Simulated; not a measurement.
# Te2Mo: which magnetic order is lowest

Aim: find out whether Te2Mo carries moments, and which collinear order costs least.

Calculated with an electronic-structure code; PBEsol with U = 2 eV on Mo d; plane-wave spin-polarised DFT, collinear, default PAW files, self-consistent single point.

## Step 1: The structure

It takes space group P6_3/mmc (No. 194, hexagonal). Conventional cell: a = 3.518 Å, b = 3.518 Å, c = 13.974 Å, α = 90.00°, β = 90.00°, γ = 120.00°. Nearest to Te lie 3 Mo at 2.72 Å. Nearest to Mo lie 6 Te at 2.72 Å. Farther neighbours and most contacts between anions are not listed.

## Step 2: Order 1, typed as ferro ++

The first start has every moment pointing the same way.

input.yaml reads:

```yaml
crystal:
  lattice:
    - [3.5182, 0.0, 0.0]
    - [-1.7591, 3.0468505756, 0.0]
    - [0.0, 0.0, 13.9736]
  atoms:
    - { symbol: Te, position: [0.3333333333, 0.6666666667, 0.621] }
    - { symbol: Te, position: [0.6666666667, 0.3333333333, 0.121] }
    - { symbol: Te, position: [0.3333333333, 0.6666666667, 0.879] }
    - { symbol: Te, position: [0.6666666667, 0.3333333333, 0.379] }
    - { symbol: Mo, position: [0.3333333333, 0.6666666667, 0.25], spin: 2.0 }
    - { symbol: Mo, position: [0.6666666667, 0.3333333333, 0.75], spin: 2.0 }
magnetization:
  spin_polarized: true
kpoints:
  mp_grid: { grid: [10, 10, 2] }
hamiltonian:
  xc: pbesol
  hubbard: { sites: [{ species: Mo, l: d, u_eff: 2.0 }] }
scf:
  occupations: { method: fermi_dirac, width: 0.05 }
checkpoint:
  write: ground.run
  compress: false
  write_wavefunctions: false
  write_every: 100000
```

Command:

```sh
$ dft run input.yaml --threads 4 --pin off --max-ram 15360MiB --backend cpu --events-out ev --progress --plain --runs-dir out
```

Numbers of over 12 decimals in the logs are rounded to 6 here.

What it wrote:

```text
Te: projections on atomic orbitals take those of the free atom [Kr] 4d10 5s2 5p4, of charge +0.00 (hamiltonian.pseudopotentials.projection_atoms); the dataset's partial waves leave at most 7.8e-6 of an orbital's norm unspanned inside its sphere
Mo: projections on atomic orbitals take those of the free atom [Ar 3d10] 4s2 4p6 4d5 5s1, of charge +0.00 (hamiltonian.pseudopotentials.projection_atoms); the dataset's partial waves leave at most 6.0e-6 of an orbital's norm unspanned inside its sphere
Engine: dft, aarch64-unknown-linux-gnu
Pseudopotentials: kind: paw
Pseudopotential: Te, paw, valence charge 16, recommended cutoff 420 eV (normal), Te.paw
Pseudopotential: Mo, paw, valence charge 14, recommended cutoff 420 eV (normal), Mo.paw
Functional definition: PBEsol
  exchange = pbesol_x
  correlation = pbesol_c
Crystal: 6 atoms, lattice volume = 149.789 Å³
Basis set: ecut = 420 eV, 2909 PW (Γ)
Bands: 58, of which v1, the nominal top of the filled ones, is band 46 counted from 1 (45 counted from 0)
Symmetry: 24 space group operations
Space group: P63/mmc (ITA 194), of the structure as read, at distance tolerance 5.3e-5 Å
Magnetic group: BNS 194.263 (UNI 1493), of the structure as read, at distance tolerance 5.3e-5 Å
k-points: 28 of 200
Non-local potential: Te, projectors of the file, l = 0: 2, l = 1: 2, l = 2: 2, l = 3: 2
Non-local potential: Mo, projectors of the file, l = 0: 3, l = 1: 2, l = 2: 2, l = 3: 1
PAW form: soft (Blöchl's): semilocal exchange-correlation on the pseudo side does not see the compensation charge
PAW frozen core: Te, regenerated for the run's functional, and the local potential with it (the file was generated under x = pbe(κ = 0.804, μ = 0.219515), c = pbe(β = 0.066725))
PAW frozen core: Mo, regenerated for the run's functional, and the local potential with it (the file was generated under x = pbe(κ = 0.804, μ = 0.219515), c = pbe(β = 0.066725))
PAW one-centre angular grid: Te, 590 points (default); XC on 64 Gauss nodes
PAW one-centre angular grid: Mo, 590 points (default); XC on 64 Gauss nodes
Initial density: superposition of atomic densities (chi_scale 0.1, normalization cell)
Starting moments: Σ|m| = 4 μB on 2 of 6 sites
Initial wavefunctions: pseudopotential atomic-orbital guess
Functional: x = pbesol(κ = 0.804, μ = 0.123457), c = pbesol(β = 0.046)
SCF iter   1: F=—  HF=-37397.742718 eV  |F-HF|=—  |Δ(HF+E_count)|=         —  Δρ=5.85e-2 (↑5.85e-2 ↓2.84e-2)  dr2=4.92e0  dr2_m=2.06e0  M=0.333 μB ∫|m|=2.205 μB  β_m=0.30  ethr=3.10e-3  ⟨swp⟩=7.4  Hψ=12717  notcnv=0  defer=7
preconditioner: auto → Kerker (q_TF=auto, 2.515 Å⁻¹)  [metal: Δε(μ)=0.014 eV  Ē_g=8.442 eV  σ=0.050 eV  W_gap=0.07  n_scr=52 (ndim 8)  ℏωp=18.2 eV  f_vac=0.007  D(μ)=2.31/eV (n_scr^D=6)]
spin=Collinear: Kerker preconditioning applied to the charge; magnetization (m = ρ↑ − ρ↓) channel mixes plain (no charge-response kernel on spin).
SCF iter   2: F=—  HF=-37397.476435 eV  |F-HF|=—  |Δ(HF+E_count)|=   2.66e-1  Δρ=3.86e-2 (↑3.86e-2 ↓2.50e-2)  dr2=1.94e0  dr2_m=1.15e0  M=0.159 μB ∫|m|=1.955 μB  β_m=0.30  ethr=3.10e-3  ⟨swp⟩=2.0  Hψ=4281  notcnv=0  defer=168
SCF iter   3: F=—  HF=-37397.459789 eV  |F-HF|=—  |Δ(HF+E_count)|=   1.66e-2  Δρ=2.39e-2 (↑2.21e-2 ↓2.39e-2)  dr2=1.31e0  dr2_m=6.51e-1  M=0.059 μB ∫|m|=1.728 μB  β_m=0.30  ethr=2.11e-3  ⟨swp⟩=2.0  Hψ=4006  notcnv=0  defer=199
SCF iter   4: F=—  HF=-37397.476273 eV  |F-HF|=—  |Δ(HF+E_count)|=   1.65e-2  Δρ=2.18e-2 (↑2.18e-2 ↓1.32e-2)  dr2=3.08e-1  dr2_m=4.05e-1  M=0.016 μB ∫|m|=1.416 μB  β_m=0.30  ethr=1.43e-3  ⟨swp⟩=2.9  Hψ=4556  notcnv=0  defer=197
SCF iter   5: F=—  HF=-37397.546428 eV  |F-HF|=—  |Δ(HF+E_count)|=   7.02e-2  Δρ=1.34e-2 (↑1.30e-2 ↓1.34e-2)  dr2=5.04e-2  dr2_m=2.34e-1  M=0.005 μB ∫|m|=1.233 μB  β_m=0.30  ethr=3.34e-4  ⟨swp⟩=2.2  Hψ=4429  notcnv=0  defer=208
SCF iter   6: F=—  HF=-37397.619431 eV  |F-HF|=—  |Δ(HF+E_count)|=   7.30e-2  Δρ=1.10e-2 (↑1.10e-2 ↓9.57e-3)  dr2=8.73e-3  dr2_m=1.44e-1  M=0.002 μB ∫|m|=1.040 μB  β_m=0.30  ethr=5.48e-5  ⟨swp⟩=2.1  Hψ=6102  notcnv=0  defer=203
SCF iter   7: F=—  HF=-37397.664931 eV  |F-HF|=—  |Δ(HF+E_count)|=   4.55e-2  Δρ=8.11e-3 (↑8.01e-3 ↓8.11e-3)  dr2=1.50e-3  dr2_m=8.88e-2  M=0.001 μB ∫|m|=0.887 μB  β_m=0.30  ethr=9.49e-6  ⟨swp⟩=2.5  Hψ=5204  notcnv=0  defer=203
SCF iter   8: F=—  HF=-37397.696009 eV  |F-HF|=—  |Δ(HF+E_count)|=   3.11e-2  Δρ=6.51e-3 (↑6.51e-3 ↓6.33e-3)  dr2=4.75e-4  dr2_m=5.65e-2  M=0.000 μB ∫|m|=0.753 μB  β_m=0.30  ethr=1.63e-6  ⟨swp⟩=2.0  Hψ=5590  notcnv=0  defer=203
SCF iter   9: F=—  HF=-37397.717325 eV  |F-HF|=—  |Δ(HF+E_count)|=   2.13e-2  Δρ=5.36e-3 (↑4.93e-3 ↓5.36e-3)  dr2=8.76e-4  dr2_m=3.63e-2  M=0.000 μB ∫|m|=0.642 μB  β_m=0.30  ethr=5.16e-7  ⟨swp⟩=2.4  Hψ=5133  notcnv=0  defer=203
Mixer restart at iter 9: flushing history
spin-set hold released at iteration 9 (site moments contracting): the magnetisation degrees of freedom join the quasi-Newton model from the next iteration; the mixer history was flushed
SCF iter  10: F=—  HF=-37397.731589 eV  |F-HF|=—  |Δ(HF+E_count)|=   1.43e-2  Δρ=4.29e-3 (↑4.06e-3 ↓4.29e-3)  dr2=3.31e-4  dr2_m=2.39e-2  M=0.000 μB ∫|m|=0.546 μB  β_m=0.53  ethr=5.16e-7  ⟨swp⟩=2.2  Hψ=4109  notcnv=0  defer=197
SCF iter  11: F=—  HF=-37397.761504 eV  |F-HF|=—  |Δ(HF+E_count)|=   2.99e-2  Δρ=1.21e-3 (↑1.07e-3 ↓1.21e-3)  dr2=1.15e-4  dr2_m=1.78e-3  M=0.000 μB ∫|m|=0.192 μB  β_m=0.80  ethr=3.60e-7  ⟨swp⟩=3.1  Hψ=6684  notcnv=0  defer=197
SCF iter  12: F=—  HF=-37397.765222 eV  |F-HF|=—  |Δ(HF+E_count)|=   3.72e-3  Δρ=2.82e-4 (↑2.82e-4 ↓1.60e-4)  dr2=1.38e-4  dr2_m=5.83e-5  M=0.000 μB ∫|m|=0.040 μB  β_m=0.89  ethr=1.25e-7  ⟨swp⟩=3.0  Hψ=6602  notcnv=0  defer=185
SCF iter  13: F=—  HF=-37397.765384 eV  |F-HF|=—  |Δ(HF+E_count)|=   1.63e-4  Δρ=8.46e-5 (↑5.25e-5 ↓8.46e-5)  dr2=2.66e-5  dr2_m=4.47e-6  M=0.000 μB ∫|m|=0.010 μB  β_m=0.93  ethr=1.25e-7  ⟨swp⟩=2.0  Hψ=5015  notcnv=0  defer=185
SCF iter  14: F=—  HF=-37397.765396 eV  |F-HF|=—  |Δ(HF+E_count)|=   1.19e-5  Δρ=2.67e-5 (↑2.63e-5 ↓2.67e-5)  dr2=1.31e-6  dr2_m=8.93e-7  M=-0.000 μB ∫|m|=0.003 μB  β_m=0.96  ethr=2.89e-8  ⟨swp⟩=2.2  Hψ=4636  notcnv=0  defer=185
iter 15 did not close the SCF: its close was put off for a magnetic moment that had not settled (scf_convergence_deferred on its scf_iter line)
SCF iter  15: F=-37397.765400 eV  HF=-37397.765400 eV  |F-HF|=2.55e-8  |Δ(HF+E_count)|=   3.67e-6  Δρ=5.83e-6 (↑5.83e-6 ↓4.94e-6)  dr2=8.63e-8  dr2_m=3.44e-8  M=-0.000 μB ∫|m|=0.001 μB  β_m=0.98  ethr=1.09e-10  ⟨swp⟩=2.0  Hψ=9829  notcnv=0
iter 16 did not close the SCF: its close was put off for a magnetic moment that had not settled (scf_convergence_deferred on its scf_iter line)
SCF iter  16: F=-37397.765400 eV  HF=-37397.765400 eV  |F-HF|=5.20e-9  |Δ(HF+E_count)|=   1.12e-7  Δρ=1.11e-6 (↑1.10e-6 ↓1.11e-6)  dr2=7.91e-9  dr2_m=9.37e-10  M=-0.000 μB ∫|m|=0.000 μB  β_m=0.94  ethr=9.38e-11  ⟨swp⟩=1.0  Hψ=9091  notcnv=0
SCF iter  17: F=-37397.765400 eV  HF=-37397.765400 eV  |F-HF|=1.86e-9  |Δ(HF+E_count)|=  3.20e-10  Δρ=3.47e-7 (↑3.34e-7 ↓3.47e-7)  dr2=3.07e-9  dr2_m=4.06e-11  M=0.000 μB ∫|m|=0.000 μB  ethr=8.60e-12  ⟨swp⟩=1.0  Hψ=8998  notcnv=0
SCF 1 converged in 17 iterations: F = -37397.765400 eV  dr2 = 3.07e-9
  greatest PAW one-centre occupation: 0.999 electrons in one spin orbital (limit 2), on the Mo atom at site 5 (counted from 0), in its partial waves of l = 0
WARN: the starting moments were not kept: the SCF closed with an absolute magnetisation of 1.1e-5 μB, where they sum to 4 μB in size (2 sites). That is at most 0.1 of that sum. Measured as dr2_m measures the in/out step, that magnetisation stands 1.4e-11 eV from none, at or under the dr2_threshold of 1.0e-7 eV: it is no larger than a step whose dr2_m would equal this threshold. The system may hold no moment; this SCF [...]
SCF converged after 17 iterations
Magnetization: 0.0000 μB (46.0000 up, 46.0000 down)
Absolute magnetization: 0.0000 μB (∫|ρ↑−ρ↓|, with the PAW one-centre terms)
Spin contamination: 0.0000 ħ² per cell (⟨S²⟩ above its minimum at these occupations)
Per-site moments (μB) at R_I (Å): [(-5.8414563345488044e-8, 1.120244), (-5.8414563377331334e-8, 1.120244), (-5.8414563259086e-8, 1.120244), (-5.841456327059017e-8, 1.120244), (1.039282455201242e-6, 1.120244), (1.0392824552537714e-6, 1.120244)]
Free energy (F): -37397.765400 eV
Harris-Foulkes:  -37397.765400 eV  (|F-HF|=1.86e-9)
Internal energy: -37397.765350 eV  (E = F + TS)
E sigma→0 (E₀):  -37397.765375 eV
Entropy (-TS):   -0.000050 eV (-0.008 meV/atom)
Fermi energy:    12.620358 eV
--- Per-component energies (eV) ---
  E_band       = -1153.927968
  E_kinetic    = 1610.587801
  E_local      = -7407.367422  (includes V_loc(G=0)·N_el)
  E_nonlocal   = -939.092111
  E_hartree    = 4136.840984
  E_xc         = -860.257017
  E_vxc        = -876.303118  (∫ρ·V_xc dr)
  E_hubbard    = 4.940653  (on-site DFT+U / exact-exchange correction)
  E_vhub       = -1.155215  (the Hubbard potential's part of the band-sum identity)
  E_paw        = -24628.713870  (= ΣΔE_a)
  E_vpaw       = -1814.276028  (= ΣTr[D̂ρ^β])
  E_aug_tail   = -0.000611  (compensation charges beyond the density's cutoff)
  E_ewald      = -9316.621616
  E_core_change = 1.917859  (= ΣΔE_core)
  E_smearing   = -0.000050  (= −TS)
  E_closure    = 0.000000  (closes the sum)
  Σ components = -37397.765400   (vs F -37397.765400, Δ=0.00e0)
Occupation matrices written to <dir>
```

The job ended after 12 s (4 threads of Arm Neoverse V1, shared host; peak memory 0.8 GiB).

In the SCF lines HF is the Harris–Foulkes energy and dr2 the Hartree energy of the density residual, in eV; the loop may stop once dr2 is under the threshold and the program's other checks hold. Hψ counts applications of the Hamiltonian.

The site moment vanishes on all atoms.

The run ends non-magnetic by the rule used here (no moment over 0.15 μB; the largest is 0.000).

## Step 3: Order 2, typed as antiferro q=(0,1/2,0) +−+−

Wavevectors q are in fractions of the reciprocal vectors of the first cell as typed.

Opposed moments come next; the k mesh has the same density, so that energies compare.

This order needs a doubled cell of 12 atoms.

input.yaml, the sections that differ from step 2:

```yaml
crystal:
  lattice:
    - [3.5182, 0.0, 0.0]
    - [-3.5182, 6.0937011512, 0.0]
    - [0.0, 0.0, 13.9736]
  atoms:
    - { symbol: Te, position: [0.3333333333, 0.3333333334, 0.621] }
    - { symbol: Te, position: [0.3333333333, 0.8333333333, 0.621] }
    - { symbol: Te, position: [0.6666666667, 0.1666666666, 0.121] }
    - { symbol: Te, position: [0.6666666667, 0.6666666666, 0.121] }
    - { symbol: Te, position: [0.3333333333, 0.3333333334, 0.879] }
    - { symbol: Te, position: [0.3333333333, 0.8333333333, 0.879] }
    - { symbol: Te, position: [0.6666666667, 0.1666666666, 0.379] }
    - { symbol: Te, position: [0.6666666667, 0.6666666666, 0.379] }
    - { symbol: Mo, position: [0.3333333333, 0.3333333334, 0.25], spin: 2.0 }
    - { symbol: Mo, position: [0.3333333333, 0.8333333333, 0.25], spin: -2.0 }
    - { symbol: Mo, position: [0.6666666667, 0.1666666666, 0.75], spin: 2.0 }
    - { symbol: Mo, position: [0.6666666667, 0.6666666666, 0.75], spin: -2.0 }
kpoints:
  mp_grid: { grid: [10, 5, 2] }
# magnetization, hamiltonian, scf, checkpoint: as in step 2
```

What it wrote:

```text
[...]
Crystal: 12 atoms, lattice volume = 299.578 Å³
Basis set: ecut = 420 eV, 5829 PW (Γ)
Bands: 116, of which v1, the nominal top of the filled ones, is band 92 counted from 1 (91 counted from 0)
Symmetry: 8 space group operations
[...]
k-points: 36 of 100
[...]
Starting moments: Σ|m| = 8 μB on 4 of 12 sites
Starting magnetic order: antiferromagnet; a translation exchanges its spin sublattices: spin-degenerate at every k-point
[...]
WARN: the translation (0, 0.5, 0) carries every atom to within crystal.symmetry.tolerance of an atom of its element with the starting moment reversed, but both spin channels are solved: site 2 translated lies 7.07e-11 (fractional; 3.05e-10 Å) from site 3 (counted from 0 in this solve's list of atoms, which can differ from the deck's where the deck declares a space group, asks for a supercell or sets defects), and one [...]
SCF iter   1: F=—  HF=-74796.577222 eV  |F-HF|=—  |Δ(HF+E_count)|=         —  Δρ=4.03e-2 (↑4.03e-2 ↓4.03e-2)  dr2=9.62e0  dr2_m=2.79e0  M=-0.000 μB ∫|m|=5.289 μB  β_m=0.30  ethr=3.10e-3  ⟨swp⟩=6.1  Hψ=31158  notcnv=0  defer=171
[...]
spin=Collinear: Resta preconditioning applied to the charge; magnetization (m = ρ↑ − ρ↓) channel mixes plain (no charge-response kernel on spin).
SCF iter   2: F=—  HF=-74795.445862 eV  |F-HF|=—  |Δ(HF+E_count)|=    1.13e0  Δρ=2.62e-2 (↑2.62e-2 ↓2.62e-2)  dr2=3.18e0  dr2_m=1.41e0  M=0.000 μB ∫|m|=5.152 μB  β_m=0.30  ethr=3.10e-3  ⟨swp⟩=2.1  Hψ=10955  notcnv=0  defer=988
[...]
SCF iter  22: F=-74795.530800 eV  HF=-74795.530800 eV  |F-HF|=1.31e-10  |Δ(HF+E_count)|=  7.71e-10  Δρ=1.63e-7 (↑1.61e-7 ↓1.63e-7)  dr2=1.83e-10  dr2_m=3.39e-11  M=-0.000 μB ∫|m|=0.000 μB  ethr=1.43e-12  ⟨swp⟩=1.0  Hψ=21191  notcnv=0
SCF 1 converged in 22 iterations: F = -74795.530800 eV  dr2 = 1.83e-10
[...]
Starting moments: Σ|m| = 20 μB on 4 of 12 sites
iter 1 solved again at ethr=3.07e-3 eV; its pass at ethr=3.10e-3 eV (dr2=5.65e0 eV) is discarded
[...]
SCF iter  24: F=-74795.530800 eV  HF=-74795.530800 eV  |F-HF|=6.26e-10  |Δ(HF+E_count)|=   3.14e-9  Δρ=3.03e-7 (↑3.03e-7 ↓3.03e-7)  dr2=1.47e-9  dr2_m=6.88e-11  M=0.000 μB ∫|m|=0.000 μB  ethr=5.42e-12  ⟨swp⟩=1.0  Hψ=22678  notcnv=0
SCF 2 converged in 24 iterations: F = -74795.530800 eV  dr2 = 1.47e-9
[...]
SCF converged after 22 iterations
Magnetization: -0.0000 μB (92.0000 up, 92.0000 down)
Absolute magnetization: 0.0001 μB (∫|ρ↑−ρ↓|, with the PAW one-centre terms)
[...]
Per-site moments (μB) at R_I (Å): [(2.1790958712426549e-7, 1.120244), (-1.289920800159053e-7, 1.120244), (2.1790958695672658e-7, 1.120244), (-1.2899208000871525e-7, 1.120244), (2.1790958714663954e-7, 1.120244), (-1.2899207998596524e-7, 1.120244), (2.1790958703382322e-7, 1.120244), (-1.2899207994300746e-7, 1.120244), (-8.84216626236964e-6, 1.120244), (8.688764093473054e-6, 1.120244), (-8.84216626253776e-6, 1.120244), (8.688764093448167e-6, 1.120244)]
Free energy (F): -74795.530800 eV
[...]
Internal energy: -74795.530700 eV  (E = F + TS)
E sigma→0 (E₀):  -74795.530750 eV
Entropy (-TS):   -0.000100 eV (-0.008 meV/atom)
Fermi energy:    12.620365 eV
[...]
--- Band table (eV; the first three rows and the last of 72) ---
  k-point 0 ↑: bands = [... 88 lower, 11.7180, 12.0082, 12.0087, 12.2674, 13.5511, 13.6119, 13.7139, 14.0655, ... 20 higher]
  k-point 1 ↑: bands = [... 88 lower, 11.8622, 11.8622, 12.2006, 12.2006, 13.5762, 13.5762, 13.9085, 13.9085, ... 20 higher]
  k-point 2 ↑: bands = [... 88 lower, 11.6028, 11.8220, 12.1184, 12.2222, 13.5334, 13.6224, 13.7694, 14.0221, ... 20 higher]
  k-point 35 ↓: bands = [... 88 lower, 11.7768, 11.7768, 11.7768, 11.7768, 13.5257, 13.5257, 13.5257, 13.5257, ... 20 higher]
Occupation matrices written to <dir>
```

Run time: 5.6 min. Hardware: 4 threads; peak memory 3.3 GiB.

The site moment vanishes on all atoms.

The run ends non-magnetic by the rule used here (no moment over 0.15 μB; the largest is 0.000).

## Step 4: Results

| Quantity | Value |
| --- | --- |
| lowest state found | non-magnetic |
| starts that kept a moment | 0 of 2 |

**Reading.** None of the 2 starts keeps a moment, so these runs find no magnetism at this level; orders in larger cells may still exist. The runs' energies spread over under 0.001 meV an atom.

Caveats: Only 1 distinct collinear end states were compared; further patterns, canted and longer-period orders are not in the ranking. The cell is a database entry; whether it is the phase that this substance takes at low temperature was not checked, so the results belong to this structure alone.

[Logs and program files are shortened in this print: banners, set-up blocks, solver, clock and traceback lines can be left out without a mark of their own.]

[Logs are printed without paths, hosts, clocks, repeated set-up lines and the standing remarks that a program may print on its own settings, such as how far it seeks lower states.]

[Hosts, paths, dates, database ids (printed as entryN), source tags and the programs' standing remarks are cut or masked in the printed files.]

[Where a cell is said to come from a database of computed structures, the database is the Materials Project.]
